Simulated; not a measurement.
# V_F in BaLiF3 (Pm-3m), charge 0, part 2 of 2

One charge state (0) of a vacancy in BaLiF3 (Pm-3m), run in a cell of 40 host atoms with 1 F taken out.

Plane-wave PAW DFT, PBEsol; relaxation and single points of a defect supercell.

So far: Starting point; Relaxation, PBEsol.

## Step 3: Single point on the relaxed structure

Level of this step: plane-wave PAW DFT, PBEsol; single point of a neutral defect supercell on the structure relaxed with PBEsol; PAW set soft_1.

This run also reports how far each state near the gap is spread, and the spin density at the nuclei.

q0_M1.point/input.yaml reads:

```yaml
crystal:
  checkpoint: "../q0_M1.relax.run"
  host: checkpoint
basis:
  ecutwfc: 420
  xc_grid: 2
hamiltonian:
  xc: pbesol
  pseudopotentials: { kind: paw, paw: { folder: soft_1 }, xc_functional: pbe }
kpoints:
  mp_grid: { grid: [1, 1, 1] }
magnetization:
  spin_polarized: true
  initial_magnetization: 1
  spin_locking: { lock_magnetization: hard }
scf:
  occupations: { method: fixed }
  max_iter: 60
output:
  forces: true
  eigenvalues: true
  charged_corrections:
    epsilon: 2.68
    static_epsilon: 15.74
    defect_position: [0.25, 0.5, 0.25]
  eigenstates: { localisation: true }
  populations: true
  efg: {}
checkpoint:
  read: "../q0_M1.relax.run"
  write: "../q0_M1.point.run"
  compress: false
  write_wavefunctions: false
  write_every: 100000
```

Started as:

```console
> dft run input.yaml --threads 4 --pin off --max-ram 15073MiB --backend cpu --events-out ev --progress --plain --runs-dir out
```

Numbers of over 12 decimals in the logs are rounded to 6 here.

The program printed:

```text
[...]
crystal.checkpoint: the structure is that of <dir>, a `relax` run, at its step 5: its result, under pbesol at a charge of 0 e; 39 atoms read, 0 with a starting moment; crystal.structure_sha256 for this input is
Ba: output.efg is read without spin–orbit coupling, which moves field gradients at and beside such atoms by some per cent and up to a factor of two; PAW files take it under magnetization.noncollinear and magnetization.spin_orbit
[...]
Crystal: 39 atoms, lattice volume = 496.241 Å³
Basis set: ecut = 420 eV, 9771 PW (Γ), exchange–correlation on 108×108×108 points (8 copies of the dense FFT grid, shifted against one another)
Bands: 172, of which v1, the nominal top of the filled ones, is band 133 counted from 1 (132 counted from 0)
Symmetry: 1 space group operations
[...]
k-points: 1
[...]
Stability of the state it starts from, as read at its close in the collinear treatment: not read negative (Ritz values of 1 − χ₀K, real part plus size of imaginary part, from 1.1 to 1.4, by its mixing steps under no symmetry); [...]
Starting moments: Σ|m| = 1 μB on 39 of 39 sites; this step starts from the density that it was given
[...]
SCF iter   1: F=—  HF=-67006.333742 eV  |F-HF|=—  |Δ(HF+E_count)|=         —  Δρ=2.02e-6 (↑2.01e-6 ↓2.02e-6)  dr2=4.81e-8  dr2_m=5.57e-11  M=1.000 μB ∫|m|=1.027 μB  β_m=0.30  ethr=5.73e-11  ⟨swp⟩=3.0  Hψ=838  notcnv=0
[...]
SCF iter   2: F=-67006.333742 eV  HF=-67006.333742 eV  |F-HF|=2.59e-9  |Δ(HF+E_count)|=   5.18e-9  Δρ=8.59e-7 (↑8.39e-7 ↓8.59e-7)  dr2=1.07e-8  dr2_m=3.04e-11  M=1.000 μB ∫|m|=1.027 μB  ethr=1.82e-11  ⟨swp⟩=3.0  Hψ=753  notcnv=0
SCF 1 converged in 2 iterations: F = -67006.333742 eV  dr2 = 1.07e-8
[...]
SCF converged after 2 iterations
[...]
Magnetization: 1.0000 μB (133.0000 up, 132.0000 down)
Absolute magnetization: 1.0321 μB (∫|ρ↑−ρ↓|, with the PAW one-centre terms)
[...]
Per-site moments (μB) at R_I (Å): [(0.00221716, 1.147515), (0.00893612, 0.786480), (0.00376205, 0.810849), [... 36 left out ...]
Free energy (F): -67006.333742 eV
[...]
Internal energy: -67006.333742 eV  (E = F + TS)
E sigma→0 (E₀):  -67006.333742 eV
Fermi energy:    10.191486 (↑ 10.191486, ↓ 4.865393) eV
[...]
--- Forces (eV/Å), atoms counted from 1 ---
  atom   1  Ba    -0.00136500    -0.00101327     0.00017433
  atom   2  Li    -0.00013282    -0.00222092     0.00027243
  atom   3  F      0.00098563     0.00295654     0.00220492
  atom   4  F     -0.00141435     0.00197103    -0.00092552
  [... 4 atoms left out ...]
  atom   9  F      0.00052448     0.00272784     0.00094532
  [... 2 atoms left out ...]
  atom  12  Li     0.00027427     0.00287937    -0.00020071
  atom  13  F      0.00029459    -0.00226907    -0.00149053
  atom  14  F     -0.00073129    -0.00298633     0.00047812
  [... 3 atoms left out ...]
  atom  18  F     -0.00101179    -0.00219128    -0.00012875
  [... 3 atoms left out ...]
  atom  22  F     -0.00118441     0.00197521     0.00060552
  [... 9 atoms left out ...]
  atom  32  F     -0.00031955    -0.00141405    -0.00031887
  [... 7 atoms left out ...]
  max |Σ_I F_I| component: 9.15e-5 eV/Å
--- PAW observables at the nuclei: V_zz in 10²¹ V/m², potentials from the cell's mean, atoms counted from 1 ---
  [... 2 lines on atoms farther from the defect left out ...]
  atom   2  Li V_zz =    +0.057193   η = 0.0082   by run symmetry: allowed
            electrostatic potential = -172.450958 V   contact ρ = 93.053799 e/Å³   contact ρ_s (e/Å³): all electrons +0.068565, valence +0.067117
  atom   3  F  V_zz =    -0.695613   η = 0.9659   by run symmetry: allowed
[...]
atom   4  F  V_zz =    -0.696368   η = 0.9656   by run symmetry: allowed
[...]
atom   9  F  V_zz =    -0.695364   η = 0.9630   by run symmetry: allowed
[...]
atom  12  Li V_zz =    +0.057249   η = 0.0021   by run symmetry: allowed
[...]
atom  13  F  V_zz =    -0.696153   η = 0.9667   by run symmetry: allowed
[...]
atom  14  F  V_zz =    -0.696454   η = 0.9620   by run symmetry: allowed
[...]
atom  18  F  V_zz =    -0.696381   η = 0.9671   by run symmetry: allowed
[...]
atom  22  F  V_zz =    -0.696758   η = 0.9619   by run symmetry: allowed
[...]
atom  32  F  V_zz =    -0.696614   η = 0.9647   by run symmetry: allowed
[...]
--- Band table (eV) ---
[...]
--- Löwdin populations: 39 sites ---
  site symbol       q [e]    m [muB]
     0     Ba      8.1648     0.0023
     1     Li      2.3528     0.0837
     2      F      7.7527     0.0048
     3      F      7.7527     0.0049
  [... 4 atoms left out ...]
     8      F      7.7527     0.0048
  [... 2 atoms left out ...]
    11     Li      2.3528     0.0837
    12      F      7.7527     0.0048
    13      F      7.7527     0.0048
  [... 3 atoms left out ...]
    17      F      7.7527     0.0048
  [... 3 atoms left out ...]
    21      F      7.7527     0.0048
  [... 9 atoms left out ...]
    31      F      7.7527     0.0049
  [... 7 atoms left out ...]
  spilling = 0.010423 (of n_electrons = 265.000000)
```

Elapsed: 8.2 s, on 4 threads of Arm Neoverse V1, shared host; peak memory 0.83 GiB; 29 s of CPU time.

From eigenstates.tsv, first k-point; energies on the run's zero. The participation number counts the atoms that a state is spread over, of 39; bands count from 0.

| spin | band | energy (eV) | occupation | participation | largest share on | share |
| --- | --- | --- | --- | --- | --- | --- |
| down | 126 | 4.704 | 1.00 | 13.6 | F29 | 0.11 |
| down | 127 | 4.704 | 1.00 | 13.6 | F29 | 0.11 |
| down | 128 | 4.723 | 1.00 | 16.4 | F18 | 0.06 |
| down | 129 | 4.849 | 1.00 | 23.9 | F19 | 0.06 |
| down | 130 | 4.865 | 1.00 | 24.4 | F34 | 0.06 |
| down | 131 | 4.865 | 1.00 | 24.5 | F19 | 0.06 |
| down | 132 | 11.202 | 0.00 | 18.7 | Ba15 | 0.09 |
| down | 133 | 11.576 | 0.00 | 21.6 | Ba1 | 0.07 |
| down | 134 | 11.930 | 0.00 | 24.8 | Li2 | 0.06 |
| down | 135 | 12.851 | 0.00 | 19.6 | Ba35 | 0.11 |
| down | 136 | 12.851 | 0.00 | 19.6 | Ba30 | 0.11 |
| up | 127 | 4.703 | 1.00 | 13.6 | F29 | 0.11 |
| up | 128 | 4.721 | 1.00 | 16.4 | F18 | 0.06 |
| up | 129 | 4.846 | 1.00 | 23.8 | F19 | 0.06 |
| up | 130 | 4.863 | 1.00 | 24.4 | F34 | 0.06 |
| up | 131 | 4.863 | 1.00 | 24.4 | F19 | 0.06 |
| up | 132 | 10.191 | 1.00 | 11.7 | Li2 | 0.15 |
| up | 133 | 11.494 | 0.00 | 21.6 | Ba11 | 0.07 |
| up | 134 | 11.691 | 0.00 | 23.6 | Ba1 | 0.07 |
| up | 135 | 12.648 | 0.00 | 17.5 | Ba35 | 0.12 |
| up | 136 | 12.648 | 0.00 | 17.5 | Ba30 | 0.12 |
| up | 137 | 12.992 | 0.00 | 26.6 | Ba15 | 0.06 |

Under PBEsol at the zone centre alone, the highest filled state is spin up, spread over 12 of 39 atoms, and the lowest empty one, 1.01 eV above it, is spin down, spread over 19 of 39 atoms.

Löwdin populations of the atoms near the centre, and their excess over far atoms of the same element, which can also hold differences between inequivalent host sites (the log counts sites from 0):

| atom | distance from the centre (Å) | electrons | excess |
| --- | --- | --- | --- |
| Li12 | 2.04 | 2.353 | 0.057 |
| Li2 | 2.06 | 2.353 | 0.057 |
| F18 | 2.77 | 7.753 | 0.001 |
| F32 | 2.77 | 7.753 | 0.001 |
| F13 | 2.78 | 7.753 | 0.001 |
| F14 | 2.78 | 7.753 | 0.001 |
| F9 | 2.79 | 7.753 | 0.001 |
| F22 | 2.79 | 7.753 | 0.001 |

The atoms' spheres hold 0.18 of the 1 μB, none over 0.04 μB.

Contact couplings A = (2/3) μ0 ge μB gN μN ρs / (2S h), for each element's most abundant magnetic isotope:

| atom | isotope | distance from the centre (Å) | contact spin density (e/Å³) | A (MHz) |
| --- | --- | --- | --- | --- |
| F39 | 19F | 5.59 | 0.860 | 536.0 |
| Ba30 | 137Ba | 2.82 | 2.51 | 186.1 |
| Ba15 | 137Ba | 2.81 | 2.51 | 186.0 |
| Ba11 | 137Ba | 2.82 | 2.51 | 185.8 |
| Ba35 | 137Ba | 2.81 | 2.50 | 185.6 |
| F24 | 19F | 5.59 | 0.189 | 118.0 |
| F10 | 19F | 5.59 | 0.189 | 118.0 |
| F9 | 19F | 2.79 | 0.0710 | 44.3 |
| F4 | 19F | 2.79 | 0.0710 | 44.3 |
| F14 | 19F | 2.78 | 0.0710 | 44.2 |

## Step 4: A series in cutoff

q0_M1.s0/input.yaml, as its differences from q0_M1.point/input.yaml of step 3:

```diff
@@ -4,3 +4,3 @@
 basis:
-  ecutwfc: 420
+  ecutwfc: 200
   xc_grid: 2
@@ -25,8 +25,4 @@
     defect_position: [0.25, 0.5, 0.25]
-  eigenstates: { localisation: true }
-  populations: true
-  efg: {}
 checkpoint:
-  read: "../q0_M1.relax.run"
-  write: "../q0_M1.point.run"
+  write: "../q0_M1.s0.run"
   compress: false
```

Single points on the same structure, on Arm Neoverse V1, shared host:

| setting | threads | energy less the last (eV) | largest force (eV/Å) | SCF cycles | time | peak memory (GiB) |
| --- | --- | --- | --- | --- | --- | --- |
| 200 | 4 | 189.0408 | 0.101 | 11 | 3.3 s | 0.45 |
| 380 | 4 | 0.5582 | 0.004 | 11 | 7.1 s | 0.75 |
| 460 | 4 | 0.0405 | 0.004 | 11 | 8.4 s | 0.89 |
| 520 | 4 | 0.0286 | 0.004 | 11 | 10 s | 0.98 |
| 600 | 4 | 0.0146 | 0.003 | 11 | 12 s | 1.1 |
| 800 | 4 | 0.0000 | 0.003 | 11 | 19 s | 1.6 |

From the caveats of place-levels on the PBEsol run of this state at the zone centre alone, each cut to its opening words:

- charge 0 (1 μB): its only k-point is the zone centre, where a defect's energies can be off by tenths of an eV or more

## Step 5: Outcome

* charge: 0
* total moment: 1.00 μB, locked in the input
* energy gained in the first finished relaxation of this state as set up: 0.53 eV, from the randomly displaced start
* largest displacement from the ideal sites: 0.07 Å
* atoms nearest to the centre: Li 2.04, Li 2.06, F 2.77, F 2.77, F 2.78, F 2.78, F 2.79, F 2.79, F 2.79, F 2.79, Ba 2.81, Ba 2.81, Ba 2.82, Ba 2.82 Å
* highest filled state at the first k-point: spin up, spread over 12 of 39 atoms
* lowest empty state at the first k-point: 1.01 eV above it, spin down, spread over 19 of 39 atoms
* largest contact hyperfine coupling: 536 MHz (19F, F39)

What this shows: At charge 0 the cell relaxes by 0.53 eV from its start (a figure that depends in part on that start) in its first finished relaxation; after the last one (PBEsol) atoms stand up to 0.07 Å from the ideal sites; at the first k-point the highest filled state is spread over 12 of 39 atoms and the lowest empty one lies 1.01 eV above it. place-levels (PBEsol) holds charge 0 at 1 μB, and puts (+1/0) at 5.48 eV and (0/−1) at 6.21 eV above the valence top, with a gap of 6.60 eV. The energy fell by 0.534 eV from the randomly displaced start; against the sites as typed, Li2 ends farthest off, by 0.07 Å, once the mean shift is taken out. Limits: sampling at the zone centre alone can move energies of charged and open-shell states by tenths of an eV or more in cells of this size; the images are only 7.9 Å apart; PBEsol makes the gap too small and tends to spread out bound carriers; spin–orbit coupling, which can matter with heavy atoms, is left out.

[Logs are printed without paths, hosts, clocks, repeated set-up lines and the standing remarks that a program may print on its own settings, such as how far it seeks lower states.]

[Hosts, paths, dates, database ids (printed as entryN), source tags and the programs' standing remarks are cut or masked in the printed files.]

[A defect's name tells the site on which it was built; relaxed atoms can leave that site.]

[For some hosts the program warned that the k-mesh of the response run may be too coarse for force constants and the static dielectric constant; such warnings are not shown here.]
